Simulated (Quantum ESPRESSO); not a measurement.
# Calculated records

```
KF (Carobbiite): modes at Γ and the response to a field
1.0
    -2.70631    0.00000    2.70631
     0.00000    2.70631    2.70631
    -2.70631    2.70631    0.00000
K F
1 1
Direct
  0.00000 0.00000 0.00000
  0.50000 0.50000 0.50000
# method: DFT PBE, scalar-relativistic, plane waves, GBRV ultrasoft pseudopotentials
# program: Quantum ESPRESSO 7.5
# settings of one run: cutoff 55 Ry, 8×8×8 k-mesh, fixed occupations, response threshold 1.00e-18, field response on, q point (0, 0, 0)
# notes: These are harmonic frequencies at zero temperature: anharmonic shifts and linewidths and thermal expansion are left out.
# space group after relaxation: Fm-3m
# volume per atom: 19.8 Å³
# gap on the k-mesh: 5.98 eV
# highest optical zone-centre mode (no LO-TO term): 166.7 cm⁻¹
# highest mode moved by the LO-TO term: 302.3 cm⁻¹
# mean high-frequency dielectric constant: 1.96
# largest Born charge in size (third of the trace): 1.13 e
# mean static dielectric constant: 6.43
# imaginary optical modes at the zone centre (no q mesh in this session): none
```

Measured cost of this study's runs, whether or not they are used above (PBE, KF, 2 atoms), on shared hosts:

| program | run | k-mesh | cutoff | hardware | runs | wall time |
| --- | --- | --- | --- | --- | --- | --- |
| Quantum ESPRESSO's pw.x | SCF | 6×6×6 | 55 Ry | 4 MPI ranks of Arm Neoverse V2 | 1 | 3.2 s |
| Quantum ESPRESSO's pw.x | cell relaxation | 8×8×8 | 66 Ry | 4 MPI ranks of Arm Neoverse V2 | 1 | 53 s |
| Quantum ESPRESSO's pw.x | SCF | 8×8×8 | 55 Ry | 4 MPI ranks of Arm Neoverse V2 | 6 | 6.6 to 9.4 s each |
| Quantum ESPRESSO's ph.x | phonons by linear response | 8×8×8 | 55 Ry | 4 MPI ranks of Arm Neoverse V2 | 5 | 73 to 79 s each |
| Quantum ESPRESSO's dynmat.x | zone-centre modes, IR and Raman | 8×8×8 | 55 Ry | 1 thread of Arm Neoverse V2 | 2 | 0.45 s each |

Each time is that of one step. Some steps read the files of earlier runs, which need not all be listed here.

[Host names and launcher messages were left out of these logs when they were recorded.]

[Logs are printed without paths, hosts, clocks, repeated set-up lines and the standing remarks that a program may print on its own settings, such as how far it seeks lower states.]

[Hosts, paths, dates, database ids (printed as entryN), source tags and the programs' standing remarks are cut or masked in the printed files.]
